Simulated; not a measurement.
## H_F (0) in a 64-atom cell of LiF (Fm-3m)

One charge state (0) of a hydrogen on a lattice site in LiF (Fm-3m), run in a cell of 64 host atoms with 1 F taken out and 1 H put in.

Program: an electronic-structure code. Level of theory: plane-wave PAW DFT, PBE; relaxation and single points of a defect supercell. Results are calculated unless marked as measured.

### Step 1. The starting structure

The cell holds 64 atoms: 32 Li, 31 F and 1 H. Cell: a = 8.135 Å, b = 8.135 Å, c = 8.135 Å, α = 90.0°, β = 90.0°, γ = 90.0°. It derives from LiF (space group Fm-3m). Nearest the centre at fractional (0.250, 0.500, 0.500): H31 at 0.00 Å, Li12 at 2.03 Å, Li19 at 2.03 Å, Li25 at 2.03 Å, Li28 at 2.03 Å, Li27 at 2.03 Å, Li57 at 2.03 Å, F14 at 2.88 Å.

Structure file:

```xyz
64
Lattice="8.1350 0.0000 0.0000 0.0000 8.1350 0.0000 0.0000 0.0000 8.1350" Properties=species:S:1:pos:R:3 pbc="T T T"
Li    0.0000    0.0000    0.0000
Li    0.0000    2.0337    2.0337
Li    2.0337    0.0000    2.0337
Li    2.0337    2.0337    0.0000
F     0.0000    0.0000    2.0337
F     0.0000    2.0337    0.0000
F     2.0337    0.0000    0.0000
F     2.0337    2.0337    2.0337
Li    0.0000    0.0000    4.0675
Li    0.0000    2.0337    6.1012
Li    2.0337    0.0000    6.1012
Li    2.0337    2.0337    4.0675
F     0.0000    0.0000    6.1012
F     0.0000    2.0337    4.0675
F     2.0337    0.0000    4.0675
F     2.0337    2.0337    6.1012
Li    0.0000    4.0675    0.0000
Li    0.0000    6.1012    2.0337
Li    2.0337    4.0675    2.0337
Li    2.0337    6.1012    0.0000
F     0.0000    4.0675    2.0337
F     0.0000    6.1012    0.0000
F     2.0337    4.0675    0.0000
F     2.0337    6.1012    2.0337
Li    0.0000    4.0675    4.0675
Li    0.0000    6.1012    6.1012
Li    2.0337    4.0675    6.1012
Li    2.0337    6.1012    4.0675
F     0.0000    4.0675    6.1012
F     0.0000    6.1012    4.0675
H     2.0337    4.0675    4.0675
F     2.0337    6.1012    6.1012
Li    4.0675    0.0000    0.0000
Li    4.0675    2.0337    2.0337
Li    6.1012    0.0000    2.0337
Li    6.1012    2.0337    0.0000
F     4.0675    0.0000    2.0337
F     4.0675    2.0337    0.0000
F     6.1012    0.0000    0.0000
F     6.1012    2.0337    2.0337
Li    4.0675    0.0000    4.0675
Li    4.0675    2.0337    6.1012
Li    6.1012    0.0000    6.1012
Li    6.1012    2.0337    4.0675
F     4.0675    0.0000    6.1012
F     4.0675    2.0337    4.0675
F     6.1012    0.0000    4.0675
F     6.1012    2.0337    6.1012
Li    4.0675    4.0675    0.0000
Li    4.0675    6.1012    2.0337
Li    6.1012    4.0675    2.0337
Li    6.1012    6.1012    0.0000
F     4.0675    4.0675    2.0337
F     4.0675    6.1012    0.0000
F     6.1012    4.0675    0.0000
F     6.1012    6.1012    2.0337
Li    4.0675    4.0675    4.0675
Li    4.0675    6.1012    6.1012
Li    6.1012    4.0675    6.1012
Li    6.1012    6.1012    4.0675
F     4.0675    4.0675    6.1012
F     4.0675    6.1012    4.0675
F     6.1012    4.0675    4.0675
F     6.1012    6.1012    6.1012
```

Screening for the image-charge correction: ε∞ = 2.05, ε0 = 11.08, from a response run on this crystal (DFPT, PBE) at that run's own cell.

The cell's shortest repeat is 8.1 Å.

### Step 2. Relaxation, PBE

Each atom starts 0.05 Å or so off its site in a random direction: a symmetric start keeps its symmetry, and would miss off-centre moves and Jahn–Teller distortions. Forces are taken at the zone centre alone.

q0.relax_smeared/input.yaml

```yaml
crystal:
  lattice:
    - [4.06748282, 0.0, 0.0]
    - [0.0, 4.06748282, 0.0]
    - [0.0, 0.0, 4.06748282]
  atoms:
    - { symbol: Li, position: [0.0, 0.0, 0.0] }
    - { symbol: Li, position: [0.0, 0.5, 0.5] }
    - { symbol: Li, position: [0.5, 0.0, 0.5] }
    - { symbol: Li, position: [0.5, 0.5, 0.0] }
    - { symbol: F, position: [0.0, 0.0, 0.5] }
    - { symbol: F, position: [0.0, 0.5, 0.0] }
    - { symbol: F, position: [0.5, 0.0, 0.0] }
    - { symbol: F, position: [0.5, 0.5, 0.5] }
  supercell: [2, 2, 2]
  defects: [{ substitution: { at: 30, symbol: H } }]
basis:
  ecutwfc: 420
  xc_grid: 2
hamiltonian:
  xc: pbe
kpoints:
  mp_grid: { grid: [1, 1, 1] }
scf:
  occupations: { method: fermi_dirac, width: 0.01 }
  max_iter: 60
output:
  forces: true
  charged_corrections: { epsilon: 2.05, static_epsilon: 11.08 }
relax:
  f_tol: 0.01
  max_steps: 80
  random_displacement: { amplitude: 0.05, seed: 7 }
checkpoint:
  write: "../q0.relax_smeared.run"
  compress: false
  write_wavefunctions: true
  write_every: 100000
```

The run is started by

```console
$ dft run input.yaml --threads 4 --pin off --max-ram 7536MiB --backend cpu --events-out ev --progress --plain --runs-dir out
```

Numbers of over 12 decimals in the logs are rounded to 6 here.

The log of the run:

```text
[... repeated set-up lines and file paths are left out, and long positions are rounded to six places ...]
Engine: dft, x86_64-unknown-linux-gnu
Pseudopotentials: kind: paw
Pseudopotential: Li, paw, valence charge 3, recommended cutoff 420 eV (normal), Li.paw
Pseudopotential: F, paw, valence charge 7, recommended cutoff 420 eV (normal), F.paw
Pseudopotential: H, paw, valence charge 1, recommended cutoff 420 eV (normal), H.paw
Functional definition: PBE
  parameter kappa = 0.804
  parameter beta = 0.066725
  exchange = pbe_x(kappa = kappa, mu = beta*pi^2/3)
  correlation = pbe_c(beta = beta)
Crystal: 64 atoms, lattice volume = 538.353 Å³
Basis set: ecut = 420 eV, 10443 PW (Γ), exchange–correlation on 120×120×120 points (8 copies of the dense FFT grid, shifted against one another)
Bands: 221, of which v1, the nominal top of the filled ones, is band 157 counted from 1 (156 counted from 0)
Symmetry: 1 space group operations
k-points: 1
Non-local potential: Li, projectors of the file, l = 0: 3, l = 1: 2, l = 2: 1
Non-local potential: F, projectors of the file, l = 0: 2, l = 1: 2, l = 2: 1
Non-local potential: H, projectors of the file, l = 0: 2, l = 1: 1
PAW form: soft (Blöchl's): semilocal exchange-correlation on the pseudo side does not see the compensation charge
PAW one-centre angular grid: Li, 110 points (default); XC on 64 Gauss nodes
PAW one-centre angular grid: F, 110 points (default); XC on 64 Gauss nodes
PAW one-centre angular grid: H, 110 points (default); XC on 64 Gauss nodes
Initial density: superposition of atomic densities (neutral atoms: chi_scale 0, normalization atom), corrected by the library's trained network
Initial wavefunctions: pseudopotential atomic-orbital guess
Functional: x = pbe(κ = 0.804, μ = 0.219515), c = pbe(β = 0.066725)
SCF iter   1: F=—  HF=-31722.040830 eV  |F-HF|=—  |Δ(HF+E_count)|=         —  Δρ=7.43e-4  dr2=2.41e-3  ethr=1.77e-3  ⟨swp⟩=6.0  Hψ=945  notcnv=0  defer=20
preconditioner: auto → Resta (q_TF=auto, 2.494 Å⁻¹)  ε∞=2.6  [insulator: Δε(μ)=6.917 eV  Ē_g=19.721 eV  σ=0.010 eV  W_gap=1.00  n_scr=146 (ndim 8)  ℏωp=25.3 eV  f_vac=0.000  D(μ)=0.00/eV (n_scr^D=0)  ε∞_Penn≈2.6]
SCF iter   2: F=—  HF=-31722.054820 eV  |F-HF|=—  |Δ(HF+E_count)|=   1.40e-2  Δρ=3.67e-4  dr2=6.13e-4  ethr=7.68e-7  ⟨swp⟩=2.0  Hψ=357  notcnv=0  defer=56
SCF iter   3: F=—  HF=-31722.056064 eV  |F-HF|=—  |Δ(HF+E_count)|=   1.24e-3  Δρ=1.57e-4  dr2=1.39e-4  ethr=1.95e-7  ⟨swp⟩=2.0  Hψ=292  notcnv=0  defer=56
SCF iter   4: F=—  HF=-31722.056142 eV  |F-HF|=—  |Δ(HF+E_count)|=   7.83e-5  Δρ=3.57e-5  dr2=6.18e-6  ethr=4.42e-8  ⟨swp⟩=2.0  Hψ=284  notcnv=0  defer=56
iter 5 did not close the SCF: its close was put off for the readings that it lacked (scf_convergence_deferred on its scf_iter line)
SCF iter   5: F=-31722.056145 eV  HF=-31722.056145 eV  |F-HF|=3.06e-7  |Δ(HF+E_count)|=   2.96e-6  Δρ=1.45e-5  dr2=6.53e-7  ethr=1.97e-9  ⟨swp⟩=2.0  Hψ=316  notcnv=0  defer=56
SCF iter   6: F=-31722.056145 eV  HF=-31722.056145 eV  |F-HF|=3.16e-8  |Δ(HF+E_count)|=   8.21e-9  Δρ=5.76e-6  dr2=9.87e-8  ethr=2.08e-10  ⟨swp⟩=2.0  Hψ=544  notcnv=0
SCF 1 converged in 6 iterations: F = -31722.056145 eV  dr2 = 9.87e-8
  greatest PAW one-centre occupation: 1.000 electrons in one spin orbital (limit 2), on the Li atom at site 42 (counted from 0), in its partial waves of l = 0
relax step   1: F+E_penalty+E_count = -31722.05614538 eV  Δ(F+E_penalty+E_count) = +0.000e0 eV  max|allowed force component| = 3.960e-1 eV/Å  Δτ_max = 0.0000 Å  (6 SCF iters, dr2 threshold 2.50e-6 eV, accepted)
[... the SCF cycles and remarks between the steps are left out from here to the last step ...]
relax step   2: F+E_penalty+E_count = -31722.24706757 eV  Δ(F+E_penalty+E_count) = -1.909e-1 eV  max|allowed force component| = 2.170e-1 eV/Å  Δτ_max = 0.0712 Å  (5 SCF iters, dr2 threshold 9.80e-6 eV, accepted)
relax step   3: F+E_penalty+E_count = -31722.39049881 eV  Δ(F+E_penalty+E_count) = -1.434e-1 eV  max|allowed force component| = 1.097e-2 eV/Å  Δτ_max = 0.0533 Å  (6 SCF iters, dr2 threshold 2.94e-6 eV, accepted)
SCF iter   1: F=—  HF=-31722.370070 eV  |F-HF|=—  |Δ(HF+E_count)|=         —  Δρ=4.11e-4  dr2=4.13e-4  ethr=1.56e-6  ⟨swp⟩=4.0  Hψ=464  notcnv=0  defer=56
SCF iter   2: F=—  HF=-31722.370115 eV  |F-HF|=—  |Δ(HF+E_count)|=   4.51e-5  Δρ=2.20e-4  dr2=1.33e-4  ethr=1.31e-7  ⟨swp⟩=1.0  Hψ=255  notcnv=0  defer=56
SCF iter   3: F=—  HF=-31722.370156 eV  |F-HF|=—  |Δ(HF+E_count)|=   4.02e-5  Δρ=4.14e-5  dr2=5.55e-6  ethr=4.24e-8  ⟨swp⟩=2.0  Hψ=259  notcnv=0  defer=56
SCF iter   4: F=—  HF=-31722.390904 eV  |F-HF|=—  |Δ(HF+E_count)|=   2.07e-2  Δρ=2.41e-5  dr2=1.27e-6  ethr=1.77e-9  ⟨swp⟩=2.0  Hψ=330  notcnv=0  defer=56
SCF iter   5: F=—  HF=-31722.390907 eV  |F-HF|=—  |Δ(HF+E_count)|=   2.28e-6  Δρ=1.19e-5  dr2=3.06e-7  ethr=4.04e-10  ⟨swp⟩=2.0  Hψ=322  notcnv=0  defer=56
SCF iter   6: F=-31722.390907 eV  HF=-31722.390907 eV  |F-HF|=2.03e-8  |Δ(HF+E_count)|=   2.40e-7  Δρ=2.59e-6  dr2=2.07e-8  ethr=3.18e-11  ⟨swp⟩=3.0  Hψ=539  notcnv=0
SCF 4 converged in 6 iterations: F = -31722.390907 eV  dr2 = 2.07e-8
relax step   4: F+E_penalty+E_count = -31722.39090679 eV  Δ(F+E_penalty+E_count) = -4.080e-4 eV  max|allowed force component| = 3.169e-4 eV/Å  Δτ_max = 0.0044 Å  (6 SCF iters, accepted)
NSCF: frozen V_eff on 1 k-points
the band table was solved once a step of the walk had ended and its energy, with any forces and stress, was formed, with the checks that follow a solve (1009 applications of the Hamiltonian). They found nothing against the state; [...]
SCF converged after 6 iterations
Free energy (F): -31722.390907 eV
Harris-Foulkes:  -31722.390907 eV  (|F-HF|=2.03e-8)
Internal energy: -31722.390907 eV  (E = F + TS)
E sigma→0 (E₀):  -31722.390907 eV
Fermi energy:    6.187891 eV
--- Per-component energies (eV) ---
  E_band       = -3825.658401
  E_kinetic    = 7174.207953
  E_local      = -20640.636103  (includes V_loc(G=0)·N_el)
  E_nonlocal   = 1217.863642
  E_hartree    = 7279.717264
  E_xc         = -2864.248156
  E_vxc        = -3673.909222  (∫ρ·V_xc dr)
  E_paw        = -6895.836597  (= ΣΔE_a)
  E_vpaw       = -2462.672348  (= ΣTr[D̂ρ^β])
  E_aug_tail   = 0.068342  (compensation charges beyond the density's cutoff)
  E_ewald      = -16993.527253
  E_smearing   = -0.000000  (= −TS)
  E_closure    = -0.000000  (closes the sum)
  Σ components = -31722.390907   (vs F -31722.390907, Δ=0.00e0)
--- Forces (eV/Å), atoms counted from 1 ---
  atom   1  Li     0.00001132     0.00001066     0.00018381
  atom   2  Li    -0.00008685     0.00010505     0.00010425
  [... 9 atoms left out ...]
  atom  12  Li    -0.00007540     0.00031832     0.00010279
  [... 1 atom left out ...]
  atom  14  F     -0.00002862     0.00022544     0.00003114
  [... 4 atoms left out ...]
  atom  19  Li    -0.00031318    -0.00003084     0.00026755
  [... 4 atoms left out ...]
  atom  24  F     -0.00010200    -0.00008550     0.00007583
  atom  25  Li     0.00005749     0.00017921    -0.00009677
  [... 1 atom left out ...]
  atom  27  Li    -0.00016414     0.00001388    -0.00024077
  atom  28  Li     0.00004701    -0.00027779    -0.00001613
  [... 1 atom left out ...]
  atom  30  F     -0.00004575    -0.00019689     0.00002954
  atom  31  H     -0.00006659    -0.00023032     0.00007589
  [... 25 atoms left out ...]
  atom  57  Li    -0.00018257     0.00004148    -0.00006754
  [... 7 atoms left out ...]
  max |Σ_I F_I| component: 1.25e-3 eV/Å
--- Band table (eV) ---
  k-point 0: bands = ["-40.3128", "-40.2841", "-40.2841", "-40.2808", [... 213 left out ...] "17.8210", "17.8210", "17.8211", "17.8400"]
--- Relaxed structure (4 steps of the walk, 4 accepted, 0 SCFs on fresh bases) ---
  F+E_penalty+E_count = -31722.39090679 eV   max|allowed force component| = 3.169e-4 eV/Å
  atoms:
    - { symbol: Li, position: [0.000510, -0.000663, -0.000115] }
    - { symbol: Li, position: [0.000807, 0.249616, 0.250180] }
    [... 9 atoms left out ...]
    - { symbol: Li, position: [0.250521, 0.248524, 0.499888] }
    [... 1 atom left out ...]
    - { symbol: F, position: [0.000618, 0.249429, 0.499899] }
    [... 4 atoms left out ...]
    - { symbol: Li, position: [0.250534, 0.499342, 0.249085] }
    [... 4 atoms left out ...]
    - { symbol: F, position: [0.250522, 0.749243, 0.249989] }
    - { symbol: Li, position: [-0.000282, 0.499327, 0.499900] }
    [... 1 atom left out ...]
    - { symbol: Li, position: [0.250526, 0.499336, 0.750710] }
    - { symbol: Li, position: [0.250516, 0.750153, 0.499899] }
    [... 1 atom left out ...]
    - { symbol: F, position: [0.000618, 0.749248, 0.499900] }
    - { symbol: H, position: [0.250526, 0.499349, 0.499896] }
    [... 25 atoms left out ...]
    - { symbol: Li, position: [0.501326, 0.499341, 0.499900] }
    [... 7 atoms left out ...]
```

Wall time 3.7 s (4 threads of AMD EPYC 9R45, shared host); peak memory 0.77 GiB.

Step by step:

| step | energy less that of the first step (eV) | largest force component (eV/Å) |
| --- | --- | --- |
| 1 | 0.0000 | 0.3960 |
| 2 | -0.1909 | 0.2170 |
| 3 | -0.3344 | 0.0110 |
| 4 | -0.3348 | 0.0003 |

The largest force component ends at 0.0003 eV/Å, within the tolerance of 0.01 eV/Å. The energy fell by 0.33 eV, counted from the randomly displaced start.

Neighbours of H31 at the end:

| atom | distance (Å) |
| --- | --- |
| Li57 | 2.040 |
| Li28 | 2.040 |
| Li25 | 2.040 |
| Li19 | 2.040 |
| Li27 | 2.040 |
| Li12 | 2.040 |
| F62 | 2.875 |
| F24 | 2.875 |
| F53 | 2.875 |
| F30 | 2.875 |
| F21 | 2.875 |
| F32 | 2.875 |
| F61 | 2.875 |
| F46 | 2.875 |
| F29 | 2.875 |
| F16 | 2.875 |

[end of part 1 of 2]

[Logs are printed without paths, hosts, clocks, repeated set-up lines and the standing remarks that a program may print on its own settings, such as how far it seeks lower states.]

[Hosts, paths, dates, database ids (printed as entryN), source tags and the programs' standing remarks are cut or masked in the printed files.]

[A defect's name tells the site on which it was built; relaxed atoms can leave that site.]

[For some hosts the program warned that the k-mesh of the response run may be too coarse for force constants and the static dielectric constant; such warnings are not shown here.]
